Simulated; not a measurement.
# Sr2CrO4: which magnetic order is lowest, part 2 of 2

Aim: find out whether Sr2CrO4 carries moments, and which collinear order costs least.

Plane-wave spin-polarised DFT; first run at PBEsol with U = 3.5 eV on Cr d; each input names its own settings.

So far, largest site moment (μB): step 2 (run 1 (ferro +)) 1.82.

## 3. Run 2 (antiferro q=(0,0,1/2) +−) (continued)

Level of this step: PBEsol with U = 3.5 eV on Cr d; plane-wave spin-polarised DFT, collinear, default PAW files, self-consistent single point.

Site moment by atom:

```tsv
atom	site moment (μB)
Sr1	0.00
Sr2	0.00
Sr3	0.00
Sr4	0.00
Cr5	1.77
Cr6	-1.77
O7	-0.03
O8	0.03
O9	-0.03
O10	0.03
O11	0.00
O12	0.00
O13	0.00
O14	0.00
```

The program warns that the typed orbital occupations were not kept in this run.

The run ends antiferromagnetic, with moments up to 1.77 μB, 11.3 meV an atom above the first run in free energy.

## 4. Order 3, typed as antiferro q=(0,1/2,0) +−

The density is converged from the given moments; the state reached depends on that start.

The shells start from the occupation matrices of the lowest run so far, in the hope that the orders share one orbital state.

The cell is doubled to 14 atoms to hold this order.

This run holds the same structure in another cell (b 6.856 → 13.713 Å, c 13.713 → 6.856 Å).

Input file input.yaml:

```yaml
crystal:
  lattice:
    - [-1.8861519754, 1.8861519754, 6.3161875397]
    - [3.7723039508, -3.7723039508, 12.6323750794]
    - [1.8861519754, 1.8861519754, -6.3161875397]
  atoms:
    - { symbol: Sr, position: [0.64628022, 0.32314011, 0.0] }
    - { symbol: Sr, position: [0.64628022, 0.82314011, 0.0] }
    - { symbol: Sr, position: [0.35371978, 0.17685989, 0.0] }
    - { symbol: Sr, position: [0.35371978, 0.67685989, 0.0] }
    - { symbol: Cr, position: [0.0, 0.0, 0.0], spin: 3.0 }
    - { symbol: Cr, position: [0.0, 0.5, 0.0], spin: -3.0 }
    - { symbol: O, position: [0.84368432, 0.42184216, 0.0] }
    - { symbol: O, position: [0.84368432, 0.92184216, 0.0] }
    - { symbol: O, position: [0.15631568, 0.07815784, 0.0] }
    - { symbol: O, position: [0.15631568, 0.57815784, 0.0] }
    - { symbol: O, position: [0.5, 0.0, 0.5] }
    - { symbol: O, position: [0.5, 0.5, 0.5] }
    - { symbol: O, position: [0.0, 0.25, 0.5] }
    - { symbol: O, position: [0.0, 0.75, 0.5] }
magnetization:
  spin_polarized: true
kpoints:
  mp_grid: { grid: [10, 5, 10] }
hamiltonian:
  xc: pbesol
  hubbard:
    occupation_matrices:
      a2_more:
        matrix:
          - [0.4145, 0.0, 0.0, 0.0, 0.0]
          - [0.0, 0.8775, 0.0, 0.0, 0.0]
          - [0.0, 0.0, 0.8775, 0.0, 0.0]
          - [0.0, 0.0, 0.0, 0.3748, 0.0]
          - [0.0, 0.0, 0.0, 0.0, 0.7547]
      a2_less:
        matrix:
          - [0.3156, 0.0, 0.0, 0.0, 0.0]
          - [0.0, 0.1579, 0.0, 0.0, 0.0]
          - [0.0, 0.0, 0.1579, 0.0, 0.0]
          - [0.0, 0.0, 0.0, 0.3013, 0.0]
          - [0.0, 0.0, 0.0, 0.0, 0.1598]
    sites:
      - { site: 4, l: d, u_eff: 3.5, starting_ns: [{ spin: up, occupation_matrix: a2_more }, { spin: down, occupation_matrix: a2_less }] }
      - { site: 5, l: d, u_eff: 3.5, starting_ns: [{ spin: up, occupation_matrix: a2_less }, { spin: down, occupation_matrix: a2_more }] }
    projectors: ortho-atomic
scf:
  occupations: { method: fermi_dirac, width: 0.1 }
  lower_state_search: "off"
checkpoint:
  write: ground.run
  compress: false
  write_wavefunctions: false
  write_every: 100000
```

Run with:

```console
> dft run input.yaml --threads 4 --pin off --max-ram 15360MiB --backend cpu --events-out ev --progress --plain --runs-dir out
```

Numbers of over 12 decimals in the logs are rounded to 6 here.

What it wrote:

```text
[...]
Crystal: 14 atoms, lattice volume = 179.762 Å³
Basis set: ecut = 420 eV, 3521 PW (Γ), FFT grids on a1+a3, a2+2a3, a3
Bands: 75, of which v1, the nominal top of the filled ones, is band 58 counted from 1 (57 counted from 0)
Symmetry: 4 space group operations
[...]
k-points: 141 of 500
[...]
Starting moments: Σ|m| = 6 μB on 2 of 14 sites
[...]
Free energy (F): -25163.811150 eV
[...]
Internal energy: -25163.602135 eV  (E = F + TS)
E sigma→0 (E₀):  -25163.706643 eV
Entropy (-TS):   -0.209015 eV (-14.930 meV/atom)
Fermi energy:    9.879637 eV
[...]
--- Specified on-site occupations, and those of the state reported ---
  electrons in the specified blocks: 8.7830 specified, 8.8065 found
[...]
Occupation matrices written to <dir>
[key lines of the parts left out:]
SCF converged after 25 iterations
Magnetization: 0.0000 μB (58.0000 up, 58.0000 down)
```

The job ended after 84 s (4 threads of Arm Neoverse V2, shared host; peak memory 2.7 GiB; 5.5 min of CPU time).

Site moment by atom:

```tsv
atom	site moment (μB)
Sr1	0.00
Sr2	0.00
Sr3	0.00
Sr4	0.00
Cr5	1.80
Cr6	-1.80
O7	0.02
O8	-0.02
O9	-0.02
O10	0.02
O11	-0.14
O12	0.14
O13	0.00
O14	0.00
```

The run ends antiferromagnetic, with moments up to 1.80 μB, 4.79 meV an atom above the first run in free energy.

## 5. Energies of the orders

Lowest of the starts tried; no proof of the ground state. Ranking, by row:

```tsv
typed order	final state	order kept	energy over the lowest (meV an atom)	energy (meV a magnetic atom)	largest moment (μB)	net moment (μB a cell)	atoms
ferro +	ferromagnetic	yes	0	0	1.821	2.001	7
antiferro q=(0,1/2,0) +-	antiferromagnetic	yes	4.794	33.56	1.805	0	14
antiferro q=(0,0,1/2) +-	antiferromagnetic	yes	11.32	79.23	1.775	0	14
```

## 6. Against a Heisenberg model

Couplings from a run on the lowest state (constrained moments), the nearest shells, then any above a tenth of the largest J:

```tsv
pair	distance (Å)	mean J (meV)	range within the shell (meV)
Cr–Cr	3.77	10.1	0
Cr–Cr	5.33	0.656	0
Cr–Cr	6.86	0.0950	0
Cr–Cr	7.54	0.293	0
Cr–Cr	8.44	-0.301	0
Cr–Cr	8.69	0.0134	0
Cr–Cr	10.19	0.00654	0
Cr–Cr	10.67	0.0716	0
```

With E = −Σ J e·e over ordered pairs, summed pair by pair out to 11.51 Å, the orders cost (meV a magnetic atom):

```tsv
typed order	self-consistent	from the couplings
ferro +	0.0	0.0
antiferro q=(0,1/2,0) +-	33.6	44.2
antiferro q=(0,0,1/2) +-	79.2	76.9
```

## 7. Summary of results

```
lowest state found                : ferromagnetic (typed ferro +)
largest site moment in that state : 1.82 μB
net moment a cell in that state   : 2 μB
next state                        : antiferromagnetic, 33.6 meV a magnetic atom higher
```

Of the runs that finished, the ferromagnetic state from the start «ferro +» lies lowest, with moments up to 1.82 μB, 34 meV a magnetic atom below the next, an antiferromagnetic state. The moments on Cr change by no more than 3 % between the orders, so they keep their size. Some runs did not keep the orbital occupations they were started from; how far that moves their energies was not tested. The couplings rank the orders as the self-consistent runs do; the largest miss is 10.7 meV, on an order at 33.6 meV. These are free energies at a smearing of 0.1 eV; extrapolated to zero width the step to the next state is 41.0 meV a magnetic atom.

Caveats: Only free energies at a smearing of 0.1 eV are compared; with states at the Fermi level the differences shift at zero width. Only 3 distinct end states were reached, which is no proof of the ground state: further patterns and wavevectors are not in the ranking. The cell is a computed entry of a database, at its computed volume; whether it is the phase that this substance takes at low temperature was not checked, so the results belong to this structure alone. This state has no gap, for one spin at least. Whether the real crystal is a metal was not checked: correlation or a distortion that this level or cell lacks can open a gap in such compounds, and a U can create order in a metal.

[Logs and program files are shortened in this print: banners, set-up blocks, solver, clock and traceback lines can be left out without a mark of their own.]

[Logs are printed without paths, hosts, clocks, repeated set-up lines and the standing remarks that a program may print on its own settings, such as how far it seeks lower states.]

[Hosts, paths, dates, database ids (printed as entryN), source tags and the programs' standing remarks are cut or masked in the printed files.]

[Where a cell is said to come from a database of computed structures, the database is the Materials Project.]
